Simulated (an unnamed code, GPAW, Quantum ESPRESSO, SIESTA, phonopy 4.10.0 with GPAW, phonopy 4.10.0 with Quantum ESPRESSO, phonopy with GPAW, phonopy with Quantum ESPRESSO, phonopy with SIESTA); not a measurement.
# Mg (Magnesium): bases and programs for finite displacements

Wanted: supercells of Mg (Magnesium) of one size, with several sources of forces.

Method: DFT LDA, scalar-relativistic, plane waves, JTH PAW pseudopotentials (first level), in Quantum ESPRESSO 7.5.

### 1. The starting structure

Symmetry: P6_3/mmc, No. 194, hexagonal system. Conventional cell: a = 3.209 Å, b = 3.209 Å, c = 5.210 Å, α = 90.00°, β = 90.00°, γ = 120.00°. Mg has 12 Mg at 3.20 to 3.21 Å nearest.

Coordinates:

```cif
data_structure
_symmetry_space_group_name_H-M 'P 1'
_symmetry_Int_Tables_number 1
_cell_length_a 3.2093
_cell_length_b 3.2093
_cell_length_c 5.2103
_cell_angle_alpha 90.000
_cell_angle_beta 90.000
_cell_angle_gamma 120.000
_cell_volume 46.47
loop_
_atom_site_label
_atom_site_type_symbol
_atom_site_fract_x
_atom_site_fract_y
_atom_site_fract_z
_atom_site_occupancy
Mg1 Mg 0.33333 0.66667 0.25000 1
Mg2 Mg 0.66667 0.33333 0.75000 1
```

### 2. A probe with smearing

A cheap run with smearing and empty bands tells whether the crystal has a gap, which sets the smearing width and the k meshes later on.

This step: DFT LDA, scalar-relativistic, plane waves, PAW; PAW set soft_1 (unnamed code).

Contents of input.yaml:

```yaml
crystal:
  lattice:
    - [3.2093, 0.0, 0.0]
    - [-1.60465, 2.7793353284, 0.0]
    - [0.0, 0.0, 5.2103]
  atoms:
    - { symbol: Mg, position: [0.3333333333, 0.6666666667, 0.25] }
    - { symbol: Mg, position: [0.6666666667, 0.3333333333, 0.75] }
kpoints:
  mp_grid: { grid: [6, 6, 4] }
hamiltonian:
  xc: lda
  pseudopotentials: { kind: paw, paw: { folder: soft_1 }, xc_functional: pbe }
scf:
  occupations: { method: gaussian, width: 0.1 }
output:
  forces: true
  stress: true
  eigenvalues: true
```

Command:

```
> dft run input.yaml --threads 4 --pin off --max-ram 9216MiB --backend cpu --events-out ev --progress --plain --runs-dir out
```

Numbers of over 12 decimals in the logs are rounded to 6 here.

Log:

```text
Engine: dft, aarch64-unknown-linux-gnu
Pseudopotentials: kind: paw
Pseudopotential: Mg, paw, valence charge 10, recommended cutoff 420 eV (normal), soft_1/Mg.paw
Functional definition: SPW92
  exchange = slater_x
  correlation = pw_c
Crystal: 2 atoms, lattice volume = 46.474 Å³
Basis set: ecut = 420 eV, 941 PW (Γ)
Bands: 14, of which v1, the nominal top of the filled ones, is band 10 counted from 1 (9 counted from 0)
Symmetry: 24 space group operations
Space group: P63/mmc (ITA 194), of the structure as read, at distance tolerance 3.6e-5 Å
k-points: 21 of 144
Non-local potential: Mg, projectors of the file, l = 0: 3, l = 1: 2, l = 2: 1
PAW form: soft (Blöchl's): semilocal exchange-correlation on the pseudo side does not see the compensation charge
PAW frozen core: Mg, regenerated for the run's functional, and the local potential with it (the file was generated under x = pbe(κ = 0.804, μ = 0.219515), c = pbe(β = 0.066725))
[...]
E_ewald      = -1457.391822
  E_core_change = 0.300959  (= ΣΔE_core)
  E_smearing   = -0.007514  (= −TS)
  E_closure    = 0.000000  (closes the sum)
  Σ components = -3803.117620   (vs F -3803.117620, Δ=0.00e0)
--- Forces (eV/Å), atoms counted from 1 ---
  atom   1  Mg     0.00000000     0.00000000     0.00000000
  atom   2  Mg     0.00000000    -0.00000000     0.00000000
  max |Σ_I F_I| component: 1.39e-17 eV/Å
--- Stress (GPa, compression-positive) ---
       -2.436970       0.000000       0.000000
        0.000000      -2.436970       0.000000
        0.000000       0.000000      -2.581399
  P = ⅓ Tr σ = -2.4851 GPa (-24.851 kbar)
--- Band table (eV; the first three rows and the last of 21) ---
  k-point 0: bands = [... 6 lower, -37.4557, -37.4557, -1.5459, 3.6965, 4.0404, 16.1327, 16.1327, 16.1486]
  k-point 1: bands = [... 6 lower, -37.4564, -37.4564, -1.1984, 1.5312, 6.8045, 14.2134, 16.3888, 16.3888]
  k-point 2: bands = [... 6 lower, -37.4581, -37.4581, -0.1647, -0.1647, 10.2889, 10.2889, 16.8724, 16.8724]
  k-point 20: bands = [... 6 lower, -37.4629, -37.4629, 5.5409, 5.5409, 6.0323, 6.0323, 6.7529, 6.7529]
[key lines of the parts left out:]
SCF converged after 6 iterations
Free energy (F): -3803.117620 eV
Fermi energy:    5.196994 eV
```

Run time: 0.46 s. Hardware: 4 threads of Arm Neoverse V2, shared host; peak memory 0.25 GiB.

Numbers from this step:

```yaml
pressure: -2.485 GPa
volume_per_atom: 23.24 Å³
gap_on_the_k_mesh: 0 eV
```

No gap opens on this mesh, so smearing is kept; the start stands at -2.5 GPa.

### 3. Relaxing the cell, Quantum ESPRESSO LDA

A level has its own equilibrium cell, which is sought here; levels that aren't relaxed below take the first one's cell. Plane waves with JTH PAW potentials: the basis doesn't move with the atoms and converges with the cutoff.

This step: DFT LDA, scalar-relativistic, plane waves, JTH PAW pseudopotentials (Quantum ESPRESSO 7.5).

Contents of relax.py:

```python
import os
import numpy as np
from ase.io import read, write
from ase.calculators.espresso import Espresso, EspressoProfile
from ase.constraints import FixSymmetry
from ase.optimize import BFGS
from ase.filters import FrechetCellFilter

def calculator(label):
    return Espresso(profile=EspressoProfile(command='mpirun -n 4 pw.x -nk 4', pseudo_dir=os.path.abspath('pseudo')), directory=label,
                    pseudopotentials={'Mg': 'Mg.upf'}, kpts=(16, 16, 8),
                    input_data=dict(ecutwfc=68.0, ecutrho=340.0, occupations='smearing', smearing='fd', degauss=0.00735, conv_thr=1e-10,
                                    mixing_beta=0.7, electron_maxstep=200, tprnfor=True, tstress=True))

atoms = read('POSCAR')
atoms.set_constraint(FixSymmetry(atoms, symprec=1e-3))
atoms.calc = calculator('relax')
opt = BFGS(FrechetCellFilter(atoms), trajectory='relax.traj')
if not opt.run(fmax=0.002, steps=80):
    raise RuntimeError('relaxation not converged')
print('cell', atoms.cell.cellpar().round(4), 'volume per atom', round(atoms.get_volume() / len(atoms), 4))
```

Contents of POSCAR:

```
Mg
 1.0000000000000000
     3.2092999999999998    0.0000000000000000    0.0000000000000000
    -1.6046499999999999    2.7793353284000002    0.0000000000000000
     0.0000000000000000    0.0000000000000000    5.2103000000000002
 Mg 
   2
Direct
  0.3333333333000000  0.6666666667000000  0.2500000000000000
  0.6666666667000000  0.3333333333000000  0.7500000000000000
```

Command:

```
> python relax.py
```

Log:

```text
[clock times left out]
Step          Energy          fmax
BFGS:    0    -3802.423241        0.359673
BFGS:    1    -3802.428022        0.325970
BFGS:    2    -3802.447256        0.035574
BFGS:    3    -3802.447395        0.019799
BFGS:    4    -3802.447403        0.018162
BFGS:    5    -3802.447478        0.007042
BFGS:    6    -3802.447487        0.002488
BFGS:    7    -3802.447489        0.000219
cell [  3.1437   3.1437   5.0677  90.      90.     120.    ] volume per atom 21.687
```

Step by step:

```tsv
step	energy less that of the first step (eV)	volume (Å³)
1	0.0000	46.47
2	-0.0048	46.13
3	-0.0240	43.17
4	-0.0242	43.39
5	-0.0242	43.38
6	-0.0242	43.33
7	-0.0242	43.36
8	-0.0242	43.37
```

```tsv
conventional cell, symmetrised	before	after	change
a (Å)	3.209	3.144	-2.0 %
b (Å)	3.209	3.144	-2.0 %
c (Å)	5.210	5.068	-2.7 %
volume (Å³/atom)	23.24	21.69	-6.7 %
```

The relaxed structure:

```xyz
2
Lattice="3.1437 0.0000 0.0000 -1.5719 2.7225 0.0000 0.0000 0.0000 5.0677" Properties=species:S:1:pos:R:3 pbc="T T T"
Mg    0.0000    1.8150    1.2669
Mg    1.5719    0.9075    3.8008
```

Worked out from the results:

* volume per atom: 21.69 Å³

The cutoff is raised for this step, since the stress converges more slowly than the forces and a low one would shrink the cell.

### 4. Displaced cells, Quantum ESPRESSO LDA (own cell)

Moving one atom of a 2×2×2 supercell by 0.02 Å and reading all forces gives a row of force constants; symmetry keeps the number of cells small.

Contents of forces.py:

```python
import os
import numpy as np
from ase.io import read, write
from ase.calculators.espresso import Espresso, EspressoProfile
from glob import glob

def calculator(label):
    return Espresso(profile=EspressoProfile(command='mpirun -n 4 pw.x -nk 4', pseudo_dir=os.path.abspath('pseudo')), directory=label,
                    pseudopotentials={'Mg': 'Mg.upf'}, kpts=(7, 7, 4),
                    input_data=dict(ecutwfc=50.0, ecutrho=250.0, occupations='smearing', smearing='fd', degauss=0.00735, conv_thr=1e-10,
                                    mixing_beta=0.7, electron_maxstep=200, tprnfor=True, tstress=False))

forces = []
for name in sorted(glob('POSCAR-*')):
    atoms = read(name, format='vasp')
    atoms.calc = calculator(name.replace('POSCAR', 'disp'))
    forces.append(atoms.get_forces())
    print(name, 'energy', round(atoms.get_potential_energy(), 6), 'eV  largest force', round(float(abs(forces[-1]).max()), 5), 'eV/A', flush=True)
np.save('forces.npy', np.array(forces))
```

Contents of POSCAR:

```
Mg
 1.0000000000000000
     3.1437106336327205    0.0000000000000000    0.0000000000000000
    -1.5718553168163607    2.7225332708732100    0.0000000000000000
     0.0000000000000000    0.0000000000000000    5.0677236999999993
 Mg 
   2
Direct
  0.3333333333333333  0.6666666666666666  0.2500000000000000
  0.6666666666666666  0.3333333333333333  0.7500000000000001
```

Contents of displace.py:

```python
import phonopy
from phonopy.interface.calculator import read_crystal_structure, write_supercells_with_displacements

cell, info = read_crystal_structure('POSCAR', interface_mode='vasp')
ph = phonopy.Phonopy(cell, supercell_matrix=[2, 2, 2], primitive_matrix='P')
ph.generate_displacements(distance=0.02)
write_supercells_with_displacements('vasp', ph.supercell, ph.supercells_with_displacements)
ph.save('phonopy_disp.yaml')
print(len(ph.supercells_with_displacements), 'displaced supercells of', len(ph.supercell), 'atoms')
```

Command:

```
> python displace.py
> python forces.py
```

Log:

```text
POSCAR-001 energy -30419.571269 eV  largest force 0.0508 eV/A
```

The largest force component is 0.051 eV/Å. The forces are taken at 50 Ry, well under the cutoff of the relaxation, so they carry a larger basis error.

### 5. From forces to phonons, Quantum ESPRESSO LDA (own cell)

Forces over shifts give the constants, symmetry fills in the rest, and the drift of the forces is removed so that the acoustic modes vanish at Γ. Only wavevectors that fit the supercell are exact.

Contents of phonons.py:

```python
import numpy as np
import phonopy

ph = phonopy.load('phonopy_disp.yaml', produce_fc=False, is_nac=False)
f = np.load('forces.npy')
ph.forces = f - f.mean(axis=1, keepdims=True)
ph.produce_force_constants()
ph.symmetrize_force_constants()
ph.run_mesh([2, 2, 2], is_gamma_center=True)
for q, w, x in zip(ph.mesh.qpoints, ph.mesh.weights, ph.mesh.frequencies):
    print('q', np.round(q, 4), 'weight', w, 'THz', np.round(x, 3))
ph.run_mesh([15, 15, 15], is_gamma_center=True)
ph.run_thermal_properties(temperatures=[100, 300], cutoff_frequency=0.05)
for t, F, S, C in zip(*ph.thermal_properties.thermal_properties):
    print(f'T {t:.0f} K  F {F:.3f} kJ/mol  S {S:.3f} J/K/mol  Cv {C:.3f} J/K/mol')
```

Command:

```
> python phonons.py
```

Log:

```text
q [0. 0. 0.] weight 1 THz [-0.     0.     0.     3.91   3.91   7.713]
q [-0.5  0.   0. ] weight 3 THz [3.74  4.158 5.662 6.245 6.823 7.195]
q [ 0.   0.  -0.5] weight 1 THz [2.886 2.886 2.886 2.886 5.694 5.694]
q [-0.5  0.  -0.5] weight 3 THz [4.736 4.736 4.859 4.859 7.541 7.541]
T 100 K  F 5.681 kJ/mol  S 17.930 J/K/mol  Cv 30.320 J/K/mol
T 300 K  F -2.887 kJ/mol  S 62.574 J/K/mol  Cv 46.899 J/K/mol
```

Worked out from the results:

* share of modes beyond 3i cm⁻¹ on the dense interpolated mesh: 0
* lowest frequency on the path: 0 cm⁻¹
* highest optical zone-centre mode (no LO-TO term): 257.3 cm⁻¹
* lowest optical zone-centre mode: 130.4 cm⁻¹
* lowest mode on the q mesh (acoustic ones at the zone centre apart): 96.25 cm⁻¹

No LO-TO term; unit eigenvectors of the mass-weighted matrix. Modes at Γ:

```tsv
mode	frequency (cm⁻¹)
1	0.0
2	0.0
3	0.0
4	130.4
5	130.4
6	257.3
```

Displacements in mode 4 (130.4 cm⁻¹), the largest set to 1:
```
Mg1 -0.08 -1.00  0.00
Mg2  0.08  1.00  0.00
```

Displacements in mode 6 (257.3 cm⁻¹), the largest set to 1:
```
Mg1  0.00  0.00  1.00
Mg2  0.00  0.00 -1.00
```

Frequencies (cm⁻¹) at each irreducible wavevector; negative means imaginary. Frequencies by wavevector:

```tsv
q (fractions)	star	mode 1	mode 2	mode 3	mode 4	mode 5	mode 6
0 0 0	1	0	0	0	130.4	130.4	257.3
-0.5 0 0	3	124.8	138.7	188.9	208.3	227.6	240
0 0 -0.5	1	96.25	96.25	96.25	96.25	189.9	189.9
-0.5 0 -0.5	3	158	158	162.1	162.1	251.5	251.5
```

Phonopy, no LO-TO term. The phonon branches at the labelled points (cm⁻¹):

```tsv
point	branch 1	branch 2	branch 3	branch 4	branch 5	branch 6
Γ	0	0	0	130	130	257
halfway	84	88	158	162	196	240
M	125	139	189	208	228	240
halfway	150	152	200	200	221	236
K	176	176	186	210	210	232
halfway	97	112	158	187	202	234
Γ	0	0	0	130	130	257
halfway	54	54	106	122	122	241
A	96	96	96	96	190	190
halfway	131	131	150	150	212	212
L	158	158	162	162	252	252
halfway	150	150	187	187	246	246
H	148	148	209	209	237	237
halfway	138	138	160	160	218	218
A	96	96	96	96	190	190
jump to L	158	158	162	162	252	252
halfway	135	144	180	189	238	250
M	125	139	189	208	228	240
jump to H	148	148	209	209	237	237
halfway	160	160	192	225	226	226
K	176	176	186	210	210	232
```

The phonon branches as a text plot (rows in cm⁻¹):

```
    252 |***                ****          ***            **
    241 |   *   ***       **    *       **   *****       *****
    230 |    ***** ****  *       *                **       ** ***
    220 |     **  **  ***              *                     ***
    209 |    *  *** **** *                    ***   *       *   *
    198 |     *   **     *        *  **              **    * **
    188 |      ***  ****  *        **        *   *     ** ***  **
    177 |   ***     *** *  *      *         *     *      **     *
    166 |  * *      * *  **              ***       *     *     *
    155 |   *      *   *   **          ******            *    *
    145 | **     **    ** * *         *      ********    *** *
    134 |** *  ** *          *** *   * *            **    ***
    123 |      ***      ** *    *     *              **     *
    113 |  *  *          *       *  **                *
    102 |    *                    ***                  *
     91 |                 * *   * *                     *
     80 |   *             **
     70 |   *              *     *
     59 | **                *
     48 |                   *   *
     38 | *                  * *
     27 |**
     16 |*                   * *
      5 |                     *
         Γ      M    K        Γ   A       L    H       A|L M|H  K
```

The lowest mode on the 2×2×2 mesh, acoustic ones at Γ apart, lies at 96 cm⁻¹.

### 6. The level's own cell, GPAW LDA

A level has its own equilibrium cell, which is sought here; levels that aren't relaxed below take the first one's cell. Plane waves don't move with the atoms and converge with the cutoff; the PAW setups add fixed atomic parts.

This step: DFT LDA, scalar-relativistic, plane waves, GPAW PAW setups (GPAW 26.7.0).

Contents of relax.py:

```python
import os
import numpy as np
from ase.io import read, write
from gpaw import GPAW, PW, FermiDirac
from ase.constraints import FixSymmetry
from ase.optimize import BFGS
from ase.filters import FrechetCellFilter

def calculator(label):
    return GPAW(mode=PW(850), xc='LDA', kpts={'size': (16, 16, 8), 'gamma': True}, occupations=FermiDirac(0.1),
                convergence={'forces': 1e-4, 'density': 1e-7}, maxiter=200, txt=label + '.txt')

atoms = read('POSCAR')
atoms.set_constraint(FixSymmetry(atoms, symprec=1e-3))
atoms.calc = calculator('relax')
opt = BFGS(FrechetCellFilter(atoms), trajectory='relax.traj')
if not opt.run(fmax=0.002, steps=80):
    raise RuntimeError('relaxation not converged')
print('cell', atoms.cell.cellpar().round(4), 'volume per atom', round(atoms.get_volume() / len(atoms), 4))
```

POSCAR is that of step 4.

Command:

```
> mpirun -n 4 gpaw python relax.py
```

Log:

```text
[clock times left out]
Step          Energy          fmax
BFGS:    0       -3.818666        0.013868
BFGS:    1       -3.818673        0.012327
BFGS:    2       -3.818700        0.000306
cell [  3.1411   3.1411   5.0633  90.      90.     120.    ] volume per atom 21.6324
cell [  3.1411   3.1411   5.0633  90.      90.     120.    ] volume per atom 21.6324
cell [  3.1411   3.1411   5.0633  90.      90.     120.    ] volume per atom 21.6324
cell [  3.1411   3.1411   5.0633  90.      90.     120.    ] volume per atom 21.6324
```

Little changed from the start: no atom moved by 0.005 Å and no cell edge by 0.1 %.

Numbers from this step:

```
volume per atom : 21.63 Å³
```

Its volume is 0.3 % below that of the first level. The cutoff is raised for this step, since the stress converges more slowly than the forces and a low one would shrink the cell.

### 7. Forces on displaced supercells, GPAW LDA (own cell)

Contents of forces.py:

```python
import os
import numpy as np
from ase.io import read, write
from gpaw import GPAW, PW, FermiDirac
from glob import glob
from ase.parallel import parprint, world

def calculator(label):
    return GPAW(mode=PW(650), xc='LDA', kpts={'size': (7, 7, 4), 'gamma': True}, occupations=FermiDirac(0.1),
                convergence={'forces': 1e-4, 'density': 1e-7}, maxiter=200, txt=label + '.txt')

forces = []
for name in sorted(glob('POSCAR-*')):
    atoms = read(name, format='vasp')
    atoms.calc = calculator(name.replace('POSCAR', 'disp'))
    forces.append(atoms.get_forces())
    parprint(name, 'energy', round(atoms.get_potential_energy(), 6), 'eV  largest force', round(float(abs(forces[-1]).max()), 5), 'eV/A', flush=True)
if world.rank == 0:
    np.save('forces.npy', np.array(forces))
```

Contents of POSCAR:

```
Mg
 1.0000000000000000
     3.1411221875342776    0.0000000000000000    0.0000000000000000
    -1.5705610937671390    2.7202916107956319    0.0000000000000000
     0.0000000000000000    0.0000000000000000    5.0633115999999996
 Mg 
   2
Direct
  0.3333333333333333  0.6666666666666666  0.2500000000000000
  0.6666666666666666  0.3333333333333333  0.7500000000000001
```

displace.py is that of step 4.

Command:

```
> python displace.py
> mpirun -n 4 gpaw python forces.py
```

Log:

```text
POSCAR-001 energy -30.497258 eV  largest force 0.05081 eV/A
```

Worked out from the results:

- net force left over, by displaced cell: 1.00e-5 eV/Å

The largest force component is 0.051 eV/Å. The forces are taken at 650 eV, well under the cutoff of the relaxation, so they carry a larger basis error.

### 8. From forces to phonons, GPAW LDA (own cell)

phonons.py is that of step 5.

Command:

```
> python phonons.py
```

Log:

```text
q [0. 0. 0.] weight 1 THz [-0.     0.     0.     3.925  3.925  7.752]
q [-0.5  0.   0. ] weight 3 THz [3.758 4.149 5.677 6.239 6.837 7.192]
q [ 0.   0.  -0.5] weight 1 THz [2.91  2.91  2.91  2.91  5.696 5.696]
q [-0.5  0.  -0.5] weight 3 THz [4.751 4.751 4.862 4.862 7.547 7.547]
T 100 K  F 5.692 kJ/mol  S 17.879 J/K/mol  Cv 30.280 J/K/mol
T 300 K  F -2.862 kJ/mol  S 62.499 J/K/mol  Cv 46.891 J/K/mol
```

Numbers from this step:

```yaml
highest_optical_zone_centre_mode_no_lo_to_term: 258.6 cm⁻¹
lowest_optical_zone_centre_mode: 130.9 cm⁻¹
lowest_mode_on_the_q_mesh_acoustic_ones_at_the_zone_centre_apart: 97.07 cm⁻¹
```

No LO-TO term; unit eigenvectors of the mass-weighted matrix. Modes at Γ:

```tsv
mode	frequency (cm⁻¹)
1	0.0
2	0.0
3	0.0
4	130.9
5	130.9
6	258.6
```

Frequencies (cm⁻¹) at each irreducible wavevector; negative means imaginary. Frequencies by wavevector:

```tsv
q (fractions)	star	mode 1	mode 2	mode 3	mode 4	mode 5	mode 6
0 0 0	1	0	0	0	130.9	130.9	258.6
-0.5 0 0	3	125.4	138.4	189.4	208.1	228.1	239.9
0 0 -0.5	1	97.07	97.07	97.07	97.07	190	190
-0.5 0 -0.5	3	158.5	158.5	162.2	162.2	251.7	251.7
```

Phonopy, no LO-TO term. Phonon branches along the path, in cm⁻¹:

```tsv
point	branch 1	branch 2	branch 3	branch 4	branch 5	branch 6
Γ	0	0	0	131	131	259
halfway	84	89	158	163	196	240
M	125	138	189	208	228	240
halfway	149	153	200	201	221	236
K	176	176	186	210	210	232
halfway	96	112	158	187	202	234
Γ	0	0	0	131	131	259
halfway	54	54	106	123	123	242
A	97	97	97	97	190	190
halfway	131	131	151	151	212	212
L	158	158	162	162	252	252
halfway	150	150	187	187	246	246
H	149	149	209	209	237	237
halfway	138	138	160	160	218	218
A	97	97	97	97	190	190
jump to L	158	158	162	162	252	252
halfway	135	144	180	189	238	250
M	125	138	189	208	228	240
jump to H	149	149	209	209	237	237
halfway	160	160	193	226	227	227
K	176	176	186	210	210	232
```

The phonon branches as a text plot (rows in cm⁻¹):

```
    253 |***                ****          ***            **
    242 |   *   ***       **    *       **   *****       ****
    232 |    *** * ****          *                **       ******
    221 |     *** **   ***             *                      **
    210 |    * ***  ******                    **    *       **  *
    199 |     *   **     *        *  **         *    **    * **
    189 |      ***  ****  *        **        *   *     ** ***  **
    178 |   ***     *** *  *      *         *     *      **     *
    167 |  * *        *  **               **       *     *     *
    156 |   *      **  *   **          ******            *    *
    145 | **      *    ** * *         *      ********    *** *
    135 |** *  ****          *** *   * *            **    ***
    124 |      ***      ** *    *     *              **     *
    113 |  *  *          *       *  **                *
    102 |    *                    ***                  **
     92 |    *            * *   * *
     81 |   *             **
     70 |   *              *     *
     59 | **                *
     48 |                   *   *
     38 | *                  * *
     27 |**
     16 |*                   * *
      5 |                     *
         Γ      M    K        Γ   A       L    H       A|L M|H  K
```

The highest mode goes from 257.3 cm⁻¹ in the first level to 258.6 cm⁻¹, in a cell 0.3 % smaller.

(Part 1 of 2 ends here.)

[Host names and launcher messages were left out of these logs when they were recorded.]

[Logs are printed without paths, hosts, clocks, repeated set-up lines and the standing remarks that a program may print on its own settings, such as how far it seeks lower states.]

[Hosts, paths, dates, database ids (printed as entryN), source tags and the programs' standing remarks are cut or masked in the printed files.]
